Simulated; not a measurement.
**Charge state +1 of Mg_i (void) in ZnO (P6_3mc)**

How does the lattice of ZnO (P6_3mc) respond to Mg_i (void) at charge +1, and which states lie at the filling edge? The model is a cell of 72 host atoms with 1 Mg put in.

Main program and level: unnamed code; plane-wave PAW DFT, r2SCAN; relaxation and single points of a defect supercell at fixed charge in a uniform background.

## (1) Set-up

The cell holds 73 atoms: 36 Zn, 36 O and 1 Mg. Its edges and angles: a = 9.705 Å, b = 9.705 Å, c = 10.424 Å, α = 90.0°, β = 90.0°, γ = 120.0°. It derives from ZnO (space group P6_3mc). Nearest the centre at fractional (0.667, 0.667, 0.095): Mg73 at 0.00 Å, O68 at 2.11 Å, O60 at 2.11 Å, Zn66 at 2.11 Å, O36 at 2.11 Å, Zn58 at 2.11 Å, Zn34 at 2.11 Å, Zn65 at 2.47 Å. The cell carries charge +1.

As a file:

```xyz
73
Lattice="9.7047 0.0000 0.0000 -4.8523 8.4045 0.0000 0.0000 0.0000 10.4244" Properties=species:S:1:pos:R:3 pbc="T T T"
Zn    1.6174    0.9338    2.6083
Zn    0.0000    1.8677    0.0022
O     1.6174    0.9338    4.5862
O     0.0000    1.8677    1.9801
Zn    1.6174    0.9338    7.8205
Zn    0.0000    1.8677    5.2144
O     1.6174    0.9338    9.7984
O     0.0000    1.8677    7.1923
Zn    0.0000    3.7353    2.6083
Zn   -1.6174    4.6692    0.0022
O     0.0000    3.7353    4.5862
O    -1.6174    4.6692    1.9801
Zn    0.0000    3.7353    7.8205
Zn   -1.6174    4.6692    5.2144
O     0.0000    3.7353    9.7984
O    -1.6174    4.6692    7.1923
Zn   -1.6174    6.5368    2.6083
Zn   -3.2349    7.4707    0.0022
O    -1.6174    6.5368    4.5862
O    -3.2349    7.4707    1.9801
Zn   -1.6174    6.5368    7.8205
Zn   -3.2349    7.4707    5.2144
O    -1.6174    6.5368    9.7984
O    -3.2349    7.4707    7.1923
Zn    4.8523    0.9338    2.6083
Zn    3.2349    1.8677    0.0022
O     4.8523    0.9338    4.5862
O     3.2349    1.8677    1.9801
Zn    4.8523    0.9338    7.8205
Zn    3.2349    1.8677    5.2144
O     4.8523    0.9338    9.7984
O     3.2349    1.8677    7.1923
Zn    3.2349    3.7353    2.6083
Zn    1.6174    4.6692    0.0022
O     3.2349    3.7353    4.5862
O     1.6174    4.6692    1.9801
Zn    3.2349    3.7353    7.8205
Zn    1.6174    4.6692    5.2144
O     3.2349    3.7353    9.7984
O     1.6174    4.6692    7.1923
Zn    1.6174    6.5368    2.6083
Zn    0.0000    7.4707    0.0022
O     1.6174    6.5368    4.5862
O     0.0000    7.4707    1.9801
Zn    1.6174    6.5368    7.8205
Zn    0.0000    7.4707    5.2144
O     1.6174    6.5368    9.7984
O     0.0000    7.4707    7.1923
Zn    8.0872    0.9338    2.6083
Zn    6.4698    1.8677    0.0022
O     8.0872    0.9338    4.5862
O     6.4698    1.8677    1.9801
Zn    8.0872    0.9338    7.8205
Zn    6.4698    1.8677    5.2144
O     8.0872    0.9338    9.7984
O     6.4698    1.8677    7.1923
Zn    6.4698    3.7353    2.6083
Zn    4.8523    4.6692    0.0022
O     6.4698    3.7353    4.5862
O     4.8523    4.6692    1.9801
Zn    6.4698    3.7353    7.8205
Zn    4.8523    4.6692    5.2144
O     6.4698    3.7353    9.7984
O     4.8523    4.6692    7.1923
Zn    4.8523    6.5368    2.6083
Zn    3.2349    7.4707    0.0022
O     4.8523    6.5368    4.5862
O     3.2349    7.4707    1.9801
Zn    4.8523    6.5368    7.8205
Zn    3.2349    7.4707    5.2144
O     4.8523    6.5368    9.7984
O     3.2349    7.4707    7.1923
Mg    3.2349    5.6030    0.9911
```

The host's dielectric constants go in as inputs: (5.30, 5.30, 5.34) for the electrons alone, (10.07, 10.07, 10.93) with the ions, from a response run on this crystal (DFPT, PBEsol) at that run's own cell.

The cell's shortest repeat is 9.7 Å.

The total moment is held at 1 μB.

## (2) Relaxation, r2SCAN

Random displacements of about 0.05 Å break the site symmetry at the start, so that the relaxation can reach a distorted minimum if there is one. Forces are taken at one point at (¼, ¼, ¼). The cell holds 1 electron fewer than the neutral one, with a uniform background that keeps it neutral on the whole. The electron count is odd, so at least one spin is unpaired; this run locks the moment at 1 μB.

The input, qp1_M1.relax/input.yaml:

```yaml
crystal:
  lattice:
    - [3.23489549, 0.0, 0.0]
    - [-1.61744775, 2.80150168, 0.0]
    - [0.0, 0.0, 5.2122085]
  atoms:
    - { symbol: Zn, position: [0.66666667, 0.33333333, 0.50041752] }
    - { symbol: Zn, position: [0.33333333, 0.66666667, 0.00041752] }
    - { symbol: O, position: [0.66666667, 0.33333333, 0.87989248] }
    - { symbol: O, position: [0.33333333, 0.66666667, 0.37989248] }
  supercell: [3, 3, 2]
  defects:
    - { interstitial: { symbol: Mg, position: [0.666667, 0.666667, 0.095078] } }
total_charge: 1
basis:
  ecutwfc: 500
  xc_grid: 2
hamiltonian:
  xc: r2scan
  pseudopotentials: { kind: paw, paw: { folder: soft_1 } }
kpoints:
  mp_grid: { grid: [1, 1, 1], shift: [0.25, 0.25, 0.25] }
magnetization:
  spin_polarized: true
  initial_magnetization: 1
  spin_locking: { lock_magnetization: hard }
scf:
  occupations: { method: fixed }
  max_iter: 80
output:
  forces: true
  charged_corrections: { epsilon: [5.3, 5.3, 5.34], static_epsilon: [10.07, 10.07, 10.93] }
relax:
  f_tol: 0.02
  max_steps: 80
  random_displacement: { amplitude: 0.05, seed: 832 }
checkpoint:
  write: "../qp1_M1.relax.run"
  compress: false
  write_wavefunctions: true
  write_every: 100000
```

On the command line:

```sh
$ dft run input.yaml --threads 4 --pin off --max-ram 15073MiB --backend cpu --events-out ev --progress --plain --runs-dir out
```

Numbers of over 12 decimals in the logs are rounded to 6 here.

The log of the run:

```text
[... repeated set-up lines and file paths are left out, and long positions are rounded to six places ...]
Warning: This run holds its total moment fixed (magnetization.spin_locking.lock_magnetization: hard) and mixes its density by anderson or broyden (scf.mixing.algorithm, typed or taken by auto). [...]
Engine: dft, aarch64-unknown-linux-gnu
Pseudopotentials: kind: paw
Pseudopotential: Zn, paw, valence charge 12, recommended cutoff 500 eV (meta_gga), soft_1/Zn.paw
Pseudopotential: O, paw, valence charge 6, recommended cutoff 500 eV (meta_gga), soft_1/O.paw
Pseudopotential: Mg, paw, valence charge 10, recommended cutoff 500 eV (meta_gga), soft_1/Mg.paw
Functional definition: r2SCAN
  parameter k0 = 0.174
  parameter k1 = 0.065
  parameter a1 = 4.9479
  exchange = r2scan_x(k0 = k0, k1 = k1, a1 = a1)
  correlation = r2scan_c
Crystal: 73 atoms, lattice volume = 850.248 Å³
Basis set: ecut = 500 eV, 21561 PW (Γ), exchange–correlation on 144×144×160 points (8 copies of the dense FFT grid, shifted against one another)
Bands: 402, of which v1, the nominal top of the filled ones, is band 329 counted from 1 (328 counted from 0)
Symmetry: 1 space group operations
k-points: 1
Non-local potential: Zn, projectors of the file, l = 0: 2, l = 1: 2, l = 2: 3, l = 3: 1
Non-local potential: O, projectors of the file, l = 0: 2, l = 1: 2, l = 2: 1
Non-local potential: Mg, projectors of the file, l = 0: 3, l = 1: 2, l = 2: 1
PAW form: soft (Blöchl's): semilocal exchange-correlation on the pseudo side does not see the compensation charge
PAW frozen core: Zn, regenerated for the run's functional (the file was generated under x = pbe(κ = 0.804, μ = 0.219515), c = pbe(β = 0.066725))
PAW frozen core: O, regenerated for the run's functional (the file was generated under x = pbe(κ = 0.804, μ = 0.219515), c = pbe(β = 0.066725))
PAW frozen core: Mg, regenerated for the run's functional (the file was generated under x = pbe(κ = 0.804, μ = 0.219515), c = pbe(β = 0.066725))
PAW one-centre angular grid: Zn, 590 points (default); XC on 160 Gauss nodes
PAW one-centre angular grid: O, 302 points (default); XC on 160 Gauss nodes
PAW one-centre angular grid: Mg, 302 points (default); XC on 224 Gauss nodes
Initial density: superposition of atomic densities (chi_scale 0.1, normalization cell, long waves kept (reshape's long-wave potential 0.32 eV rms))
Starting moments: Σ|m| = 1 μB on 73 of 73 sites
Initial wavefunctions: pseudopotential atomic-orbital guess
Functional: x = r2scan, c = r2scan; τ floored in thin density (d = 2e-4 eV/Å³)
SCF iter   1: F=—  HF=-142168.910783 eV  |F-HF|=—  |Δ(HF+E_count)|=         —  Δρ=6.60e-2 (↑6.36e-2 ↓6.60e-2)  dr2=7.69e1  dr2_τ=3.79e-1  dr2_m=4.14e-2  M=1.000 μB ∫|m|=1.007 μB  β_m=1.20  ethr=3.10e-3  ⟨swp⟩=5.0  Hψ=2932  notcnv=0  defer=140
preconditioner: auto → Resta (q_TF=auto, 2.614 Å⁻¹)  ε∞=5.7  [insulator: Δε(μ)=0.960 eV  Ē_g=14.967 eV  n_scr=242 (ndim 8)  ℏωp=32.4 eV  f_vac=0.000  ε∞_Penn≈5.7]
spin=Collinear: Resta preconditioning applied to the charge; magnetization (m = ρ↑ − ρ↓) channel mixes plain (no charge-response kernel on spin).
SCF iter   2: F=—  HF=-142151.535332 eV  |F-HF|=—  |Δ(HF+E_count)|=    1.74e1  Δρ=3.44e-2 (↑3.44e-2 ↓3.41e-2)  dr2=2.50e1  dr2_τ=9.05e-2  dr2_m=1.21e-3  M=1.000 μB ∫|m|=1.074 μB  β_m=1.20  ethr=3.10e-3  ⟨swp⟩=2.0  Hψ=1465  notcnv=0  defer=137  κ⁻¹=1.0e0(r=1)
SCF iter   3: F=—  HF=-142148.240649 eV  |F-HF|=—  |Δ(HF+E_count)|=    3.29e0  Δρ=8.88e-3 (↑8.79e-3 ↓8.88e-3)  dr2=2.92e0  dr2_τ=1.44e-2  dr2_m=1.96e-3  M=1.000 μB ∫|m|=1.092 μB  β_m=1.20  ethr=3.10e-3  ⟨swp⟩=2.0  Hψ=1425  notcnv=0  defer=139  κ⁻¹=1.5e-2(r=2)
SCF iter   4: F=—  HF=-142147.766685 eV  |F-HF|=—  |Δ(HF+E_count)|=   4.74e-1  Δρ=4.45e-3 (↑4.31e-3 ↓4.45e-3)  dr2=4.93e-1  dr2_τ=6.90e-3  dr2_m=2.39e-3  M=1.000 μB ∫|m|=1.068 μB  β_m=1.20  ethr=4.44e-4  ⟨swp⟩=2.5  Hψ=1317  notcnv=0  defer=143  κ⁻¹=8.2e-3(r=3)
SCF iter   5: F=—  HF=-142148.134182 eV  |F-HF|=—  |Δ(HF+E_count)|=   3.67e-1  Δρ=3.89e-3 (↑3.89e-3 ↓3.81e-3)  dr2=2.12e-1  dr2_τ=1.68e-3  dr2_m=1.38e-4  M=1.000 μB ∫|m|=1.064 μB  β_m=1.20  ethr=7.50e-5  ⟨swp⟩=2.5  Hψ=1354  notcnv=0  defer=143  κ⁻¹=7.1e-4(r=4)
SCF iter   6: F=—  HF=-142148.235886 eV  |F-HF|=—  |Δ(HF+E_count)|=   1.02e-1  Δρ=1.06e-3 (↑7.87e-4 ↓1.06e-3)  dr2=2.20e-2  dr2_τ=2.37e-4  dr2_m=7.23e-4  M=1.000 μB ∫|m|=1.067 μB  β_m=1.20  ethr=3.22e-5  ⟨swp⟩=3.0  Hψ=1329  notcnv=0  defer=143  κ⁻¹=2.6e-4(r=5)
SCF iter   7: F=—  HF=-142148.221255 eV  |F-HF|=—  |Δ(HF+E_count)|=   1.46e-2  Δρ=5.38e-4 (↑5.38e-4 ↓5.21e-4)  dr2=5.13e-3  dr2_τ=4.91e-5  dr2_m=1.79e-5  M=1.000 μB ∫|m|=1.067 μB  β_m=1.20  ethr=3.34e-6  ⟨swp⟩=2.5  Hψ=1394  notcnv=0  defer=141  κ⁻¹=4.2e-5(r=6)
SCF iter   8: F=—  HF=-142148.224922 eV  |F-HF|=—  |Δ(HF+E_count)|=   3.67e-3  Δρ=3.51e-4 (↑3.51e-4 ↓3.45e-4)  dr2=1.26e-3  dr2_τ=1.63e-5  dr2_m=4.59e-6  M=1.000 μB ∫|m|=1.067 μB  β_m=1.20  ethr=7.80e-7  ⟨swp⟩=2.0  Hψ=1327  notcnv=0  defer=143  κ⁻¹=1.3e-5(r=7)
SCF iter   9: F=—  HF=-142148.234668 eV  |F-HF|=—  |Δ(HF+E_count)|=   9.75e-3  Δρ=3.55e-4 (↑3.55e-4 ↓3.49e-4)  dr2=1.97e-3  dr2_τ=5.34e-6  dr2_m=1.10e-6  M=1.000 μB ∫|m|=1.067 μB  β_m=1.20  ethr=1.92e-7  ⟨swp⟩=2.0  Hψ=1327  notcnv=0  defer=143  κ⁻¹=1.7e-6(r=8)
SCF iter  10: F=—  HF=-142148.233953 eV  |F-HF|=—  |Δ(HF+E_count)|=   7.15e-4  Δρ=2.16e-4 (↑2.16e-4 ↓2.13e-4)  dr2=8.14e-4  dr2_τ=2.06e-6  dr2_m=9.65e-8  M=1.000 μB ∫|m|=1.067 μB  β_m=1.20  ethr=1.92e-7  ⟨swp⟩=1.0  Hψ=666  notcnv=0  defer=143  κ⁻¹=3.7e-7(r=8)
SCF iter  11: F=—  HF=-142148.233444 eV  |F-HF|=—  |Δ(HF+E_count)|=   5.08e-4  Δρ=1.17e-4 (↑1.17e-4 ↓1.12e-4)  dr2=2.58e-4  dr2_τ=7.51e-7  dr2_m=3.30e-7  M=1.000 μB ∫|m|=1.067 μB  β_m=1.20  ethr=1.24e-7  ⟨swp⟩=3.0  Hψ=1177  notcnv=0  defer=143  κ⁻¹=2.3e-6(r=8)
SCF iter  12: F=—  HF=-142148.233222 eV  |F-HF|=—  |Δ(HF+E_count)|=   2.22e-4  Δρ=1.86e-5 (↑1.85e-5 ↓1.86e-5)  dr2=9.01e-6  dr2_τ=5.84e-8  dr2_m=3.77e-8  M=1.000 μB ∫|m|=1.067 μB  β_m=1.20  ethr=3.93e-8  ⟨swp⟩=2.0  Hψ=1249  notcnv=0  defer=143  κ⁻¹=2.8e-6(r=8)
SCF iter  13: F=-142148.233218 eV  HF=-142148.233216 eV  |F-HF|=1.99e-6  |Δ(HF+E_count)|=   6.33e-6  Δρ=1.07e-5 (↑1.03e-5 ↓1.07e-5)  dr2=1.58e-6  dr2_τ=1.82e-8  dr2_m=2.50e-9  M=1.000 μB ∫|m|=1.067 μB  ethr=1.37e-9  ⟨swp⟩=3.5  Hψ=2181  notcnv=0
SCF 1 converged in 13 iterations: F = -142148.233218 eV  dr2 = 1.58e-6
  greatest PAW one-centre occupation: 1.000 electrons in one spin orbital (limit 2), on the Mg atom at site 72 (counted from 0), in its partial waves of l = 0
relax step   1: F+E_penalty+E_count = -142148.23321793 eV  Δ(F+E_penalty+E_count) = +0.000e0 eV  max|allowed force component| = 4.335e0 eV/Å  Δτ_max = 0.0000 Å  (13 SCF iters, dr2 threshold 1.00e-5 eV, accepted)
[... the SCF cycles and remarks between the steps are left out from here to the last step ...]
relax step   2: F+E_penalty+E_count = -142150.75505884 eV  Δ(F+E_penalty+E_count) = -2.522e0 eV  max|allowed force component| = 2.336e0 eV/Å  Δτ_max = 0.1461 Å  (8 SCF iters, dr2 threshold 1.00e-4 eV, accepted)
relax step   3: F+E_penalty+E_count = -142152.30065569 eV  Δ(F+E_penalty+E_count) = -1.546e0 eV  max|allowed force component| = 6.007e-1 eV/Å  Δτ_max = 0.1949 Å  (9 SCF iters, dr2 threshold 1.00e-4 eV, accepted)
relax step   4: F+E_penalty+E_count = -142152.41325672 eV  Δ(F+E_penalty+E_count) = -1.126e-1 eV  max|allowed force component| = 1.197e-1 eV/Å  Δτ_max = 0.0569 Å  (8 SCF iters, dr2 threshold 2.39e-5 eV, accepted)
relax step   5: F+E_penalty+E_count = -142152.41567895 eV  Δ(F+E_penalty+E_count) = -2.422e-3 eV  max|allowed force component| = 1.721e-2 eV/Å  Δτ_max = 0.0227 Å  (8 SCF iters, dr2 threshold 8.96e-7 eV, accepted)
iter 1 solved again at ethr=2.03e-11 eV; its pass at ethr=3.10e-3 eV (dr2=1.34e-7 eV) is discarded
SCF iter   1: F=—  HF=-142152.415679 eV  |F-HF|=—  |Δ(HF+E_count)|=         —  Δρ=3.25e-6 (↑3.25e-6 ↓3.11e-6)  dr2=1.34e-7  dr2_τ=2.29e-9  dr2_m=3.89e-10  M=1.000 μB ∫|m|=1.042 μB  β_m=1.20  ethr=2.03e-11  ⟨swp⟩=1.0  Hψ=2036  notcnv=0  defer=136
SCF iter   2: F=—  HF=-142152.415679 eV  |F-HF|=—  |Δ(HF+E_count)|=   1.76e-7  Δρ=2.40e-6 (↑2.37e-6 ↓2.40e-6)  dr2=8.38e-8  dr2_τ=1.23e-9  dr2_m=1.78e-11  M=1.000 μB ∫|m|=1.042 μB  β_m=1.20  ethr=1.52e-11  ⟨swp⟩=2.0  Hψ=2110  notcnv=0  κ⁻¹=1.0e0(r=1)
SCF iter   3: F=-142152.415679 eV  HF=-142152.415679 eV  |F-HF|=1.78e-9  |Δ(HF+E_count)|=   1.95e-7  Δρ=6.33e-7 (↑6.33e-7 ↓5.16e-7)  dr2=1.07e-8  dr2_τ=1.78e-10  dr2_m=2.26e-10  M=1.000 μB ∫|m|=1.042 μB  ethr=1.28e-11  ⟨swp⟩=3.0  Hψ=2126  notcnv=0
SCF 6 converged in 3 iterations: F = -142152.415679 eV  dr2 = 1.07e-8
relax step   6: F+E_penalty+E_count = -142152.41567899 eV  Δ(F+E_penalty+E_count) = -3.874e-8 eV  max|allowed force component| = 1.724e-2 eV/Å  Δτ_max = 0.0000 Å  (3 SCF iters, accepted)
NSCF: frozen V_eff on 1 k-points
the band table was solved once a step of the walk had ended and its energy, with any forces and stress, was formed, with the checks that follow a solve (3104 applications of the Hamiltonian). They found nothing against the state; [...]
iter 1 solved again at ethr=1.66e-12 eV; its pass at ethr=3.10e-3 eV (dr2=1.09e-8 eV) is discarded
SCF iter   1: F=—  HF=-142152.415679 eV  |F-HF|=—  |Δ(HF+E_count)|=         —  Δρ=6.33e-7 (↑6.33e-7 ↓5.15e-7)  dr2=1.07e-8  dr2_τ=1.78e-10  dr2_m=2.26e-10  M=1.000 μB ∫|m|=1.042 μB  β_m=1.20  ethr=1.66e-12  ⟨swp⟩=2.0  Hψ=2867  notcnv=0
SCF iter   2: F=-142152.415679 eV  HF=-142152.415679 eV  |F-HF|=8.15e-10  |Δ(HF+E_count)|=  2.04e-10  Δρ=4.16e-7 (↑3.91e-7 ↓4.16e-7)  dr2=6.55e-9  dr2_τ=2.34e-11  dr2_m=1.22e-11  M=1.000 μB ∫|m|=1.042 μB  ethr=1.62e-12  ⟨swp⟩=2.0  Hψ=1469  notcnv=0
SCF 7 converged in 2 iterations: F = -142152.415679 eV  dr2 = 6.55e-9
NSCF: frozen V_eff on 1 k-points
the band table was solved once a step of the walk had ended and its energy, with any forces and stress, was formed, with the checks that follow a solve (2248 applications of the Hamiltonian). They found nothing against the state; [...]
SCF converged after 2 iterations
Stability not checked: this state was not tested for a lower state beside it, because the mixer in use, unlike msr1, does not test its closes by its own steps (another_mixer; see scf.mixing.algorithm and scf.lower_state_search)
Magnetization: 1.0000 μB (329.0000 up, 328.0000 down)
Absolute magnetization: 1.0573 μB (∫|ρ↑−ρ↓|, with the PAW one-centre terms)
Spin contamination: 0.0002 ħ² per cell (⟨S²⟩ above its minimum at these occupations)
Per-site moments (μB) at R_I (Å): [(0.00172789, 0.811066), (0.00172479, 0.805378), (0.010357, 0.809622), [... 70 left out ...]
Free energy (F): -142152.415679 eV
Harris-Foulkes:  -142152.415679 eV  (|F-HF|=8.15e-10)
Internal energy: -142152.415679 eV  (E = F + TS)
E sigma→0 (E₀):  -142152.415679 eV
Fermi energy:    9.614236 (↑ 9.614236, ↓ 6.951568) eV
--- Per-component energies (eV) ---
  E_band       = 630.689645
  E_kinetic    = 11411.043983
  E_local      = -81172.662541  (includes V_loc(G=0)·N_el)
  E_nonlocal   = 31993.537030
  E_hartree    = 30549.950490
  E_xc         = -5067.827298
  E_vxc        = -5518.699186  (∫ρ·V_xc dr)
  E_paw        = -75300.158030  (= ΣΔE_a)
  E_vpaw       = -17507.357338  (= ΣTr[D̂ρ^β])
  E_aug_tail   = 0.011810  (compensation charges beyond the density's cutoff)
  E_vtau       = 324.915243  (kinetic-family band-sum trace: ∫τ·v_τ [+ j·A + Jᵃ·Aᵃ] dr)
  E_ewald      = -54558.560828
  E_core_change = -7.750296  (= ΣΔE_core)
  E_smearing   = -0.000000  (= −TS)
  E_closure    = 0.000000  (closes the sum)
  E_deformation_potential = 14.414455  (in the stress; not in F)
  Σ components = -142152.415679   (vs F -142152.415679, Δ=0.00e0)
--- Forces (eV/Å), atoms counted from 1 ---
  atom   1  Zn    -0.00212914    -0.00049940    -0.00338791
  atom   2  Zn     0.00317110    -0.00148683    -0.00077281
  [... 30 atoms left out ...]
  atom  33  Zn     0.00101428    -0.00033745    -0.00597674
  atom  34  Zn    -0.01512648    -0.00983811    -0.00406502
  [... 1 atom left out ...]
  atom  36  O     -0.01066478    -0.00536572     0.00483258
  [... 4 atoms left out ...]
  atom  41  Zn     0.00505629     0.00115048    -0.00798315
  [... 16 atoms left out ...]
  atom  58  Zn     0.01542147    -0.00982634    -0.00709632
  [... 1 atom left out ...]
  atom  60  O      0.00799171    -0.00217738     0.00638205
  [... 4 atoms left out ...]
  atom  65  Zn    -0.00270691     0.00262896    -0.00773976
  atom  66  Zn     0.00267104     0.01633362    -0.00316294
  [... 1 atom left out ...]
  atom  68  O      0.00185968     0.00560780    -0.00093295
  [... 4 atoms left out ...]
  atom  73  Mg    -0.00117348     0.00755297    -0.01159109
  max |Σ_I F_I| component: 1.20e-2 eV/Å
--- Charged-cell corrections in eV (Makov–Payne, q = +1.000 e, ε = [10.070, 10.070, 10.930]) ---
  F (periodic)     = -142152.415679  (uncorrected; the corrections below are reported, never added to it)
  E_corr1          = +0.209311  (monopole, q²α_M/2ε̄L, of the cell on which ε is isotropic)
  F Makov-Payne    = -142152.206368  (F + E_corr1; no measured alignment; for a localised charge, not one spread in a band: unchecked)
  no potential alignment in this run, which stands beside a crystal: run the host's input off dft write-host-input, and read the two finished runs by dft place-levels (neither reads a slab, a wire or a sheet, whose cell leaves a vacuum)
--- Band table (eV) ---
  k-point 0 ↑: bands = ["-69.7482", "-34.8793", "-34.8697", "-34.8694", [... 394 left out ...] "17.8779", "17.8908", "18.0101", "18.0866"]
  k-point 0 ↓: bands = ["-69.7466", "-34.8773", "-34.8676", "-34.8670", [... 394 left out ...] "17.9102", "17.9238", "18.0408", "18.1188"]
--- Relaxed structure (6 steps of the walk, 6 accepted, 0 SCFs on fresh bases) ---
  F+E_penalty+E_count = -142152.41567899 eV   max|allowed force component| = 1.724e-2 eV/Å
  atoms:
    - { symbol: Zn, position: [0.222521, 0.110269, 0.251592] }
    - { symbol: Zn, position: [0.112620, 0.220372, 0.001759] }
    [... 30 atoms left out ...]
    - { symbol: Zn, position: [0.548375, 0.430118, 0.263660] }
    - { symbol: Zn, position: [0.410977, 0.538798, -0.018490] }
    [... 1 atom left out ...]
    - { symbol: O, position: [0.456694, 0.561651, 0.182459] }
    [... 4 atoms left out ...]
    - { symbol: Zn, position: [0.548128, 0.784377, 0.263562] }
    [... 16 atoms left out ...]
    - { symbol: Zn, position: [0.794735, 0.538760, -0.018010] }
    [... 1 atom left out ...]
    - { symbol: O, position: [0.771338, 0.561412, 0.182739] }
    [... 4 atoms left out ...]
    - { symbol: Zn, position: [0.902633, 0.784208, 0.263732] }
    - { symbol: Zn, position: [0.794187, 0.921855, -0.018478] }
    [... 1 atom left out ...]
    - { symbol: O, position: [0.771007, 0.875845, 0.182589] }
    [... 4 atoms left out ...]
    - { symbol: Mg, position: [0.666462, 0.666151, 0.088900] }
```

It took 6.6 min on 4 threads of Arm Neoverse V2, shared host; peak memory 5.1 GiB.

Relaxation path:

```csv
step,energy less that of the first step (eV),largest force component (eV/Å)
1,0.0000,4.3348
2,-2.5218,2.3359
3,-4.0674,0.6007
4,-4.1800,0.1197
5,-4.1825,0.0172
6,-4.1825,0.0172
```

The atoms that moved most (Å, from the sites as typed, ahead of the random displacement, the mean shift of all atoms taken out):

```csv
atom,dx,dy,dz,length
Zn34,-0.244,-0.138,-0.192,0.339
Zn66,-0.001,0.280,-0.191,0.339
Zn58,0.246,-0.138,-0.187,0.338
O63,0.144,-0.082,-0.109,0.198
O55,0.003,0.165,-0.110,0.198
O15,-0.141,-0.084,-0.110,0.198
Zn41,-0.104,0.058,0.143,0.186
Zn65,0.102,0.057,0.144,0.186
```

The largest force component ends at 0.0172 eV/Å, within the tolerance of 0.02 eV/Å. The energy fell by 4.18 eV, counted from the randomly displaced start.

Neighbours of Mg73 at the end:

```csv
atom,distance (Å)
O36,2.015
O68,2.015
O60,2.015
O39,2.254
O71,2.259
O47,2.263
Zn58,2.421
Zn34,2.422
Zn66,2.423
```

(Part 1 of 2 ends here.)

[Logs are printed without paths, hosts, clocks, repeated set-up lines and the standing remarks that a program may print on its own settings, such as how far it seeks lower states.]

[Hosts, paths, dates, database ids (printed as entryN), source tags and the programs' standing remarks are cut or masked in the printed files.]

[A defect's name tells the site on which it was built; relaxed atoms can leave that site.]

[For some hosts the program warned that the k-mesh of the response run may be too coarse for force constants and the static dielectric constant; such warnings are not shown here.]
